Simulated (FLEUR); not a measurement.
# Calculated records

Magnetic state of InNi2SbO6 from several starts. It takes space group R3 (No. 146, trigonal). Conventional cell: a = 5.286 Å, b = 5.286 Å, c = 14.240 Å, α = 90.00°, β = 90.00°, γ = 120.00°. In has 6 O at 2.13 to 2.29 Å nearest. Nearest to Ni lie 6 O at 2.05 to 2.15 Å. Ni has 6 O at 2.08 to 2.16 Å nearest. Nearest to Sb lie 6 O at 2.00 to 2.06 Å. Nearest to O lie 1 Sb at 2.00 Å and 2 Ni at 2.08 to 2.15 Å and 1 In at 2.29 Å. Nearest to O lie 2 Ni at 2.05 to 2.16 Å and 1 Sb at 2.06 Å and 1 In at 2.13 Å. Farther neighbours and most contacts between anions are not listed. The calculation used PBE with U = 6 eV on Ni d; all-electron FLAPW, Dirac cores, scalar-relativistic bands in FLEUR MaX-R8.1, with kmax 4.4 1/bohr, gmax 13.2 1/bohr, muffin tin radii In: 2.59, Ni: 2.45, Sb: 2.36, O: 1.33 bohr, lmax In: [10, 8], Ni: [10, 8], Sb: [8, 6], O: [6, 4], hist occupations, smearing width 0.05 eV, mixer Anderson, mixing 0.05, max iterations 120, stop 0.0001 me/bohr³, collinear spin, 6×6×6 k-mesh, double counting FLL, mesh matched on, starting moments 0 2 -2 0 0 0 0 0 0 0 μB in one of its runs. The lowest state found is antiferromagnetic (initial antiferro +-), the largest site spin moment is 1.76 μB and the next finished state is ferromagnetic, 16.9 meV a seeded atom higher. The spinless run over the lowest (under a U no clean measure of the moments) is 2108 meV a seeded atom. It took 3 runs, 58 min in all on 4 MPI ranks of AMD EPYC 7R13 (Zen 3), shared host (the runs of this entry). The lowest state found is antiferromagnetic, reached from the start antiferro +-, with moments up to 1.76 μB. The next finished state costs 17 meV a seeded atom. Only 3 starts were tried; other patterns of signs, canted and longer-period orders were not.

```xyz
10
Lattice="2.6432 1.5260 4.7467 -2.6432 1.5260 4.7467 0.0000 -3.0521 4.7467" Properties=species:S:1:pos:R:3 pbc="T T T"
In    0.0000    0.0000    2.9289
Ni    0.0000    0.0000   14.2168
Ni    0.0000    0.0000    7.0228
Sb    0.0000    0.0000    9.9103
O     1.8571    0.0680    6.0909
O    -0.8696   -1.6423    6.0909
O    -0.9875    1.5742    6.0909
O    -1.5349   -0.0688    8.5442
O     0.7078    1.3637    8.5442
O     0.8271   -1.2949    8.5442
```

[Logs and program files are shortened in this print: banners, set-up blocks, solver, clock and traceback lines can be left out without a mark of their own.]

[Logs are printed without paths, hosts, clocks, repeated set-up lines and the standing remarks that a program may print on its own settings, such as how far it seeks lower states.]

[Hosts, paths, dates, database ids (printed as entryN), source tags and the programs' standing remarks are cut or masked in the printed files.]

[Where a cell is said to come from a database of computed structures, the database is the Materials Project.]
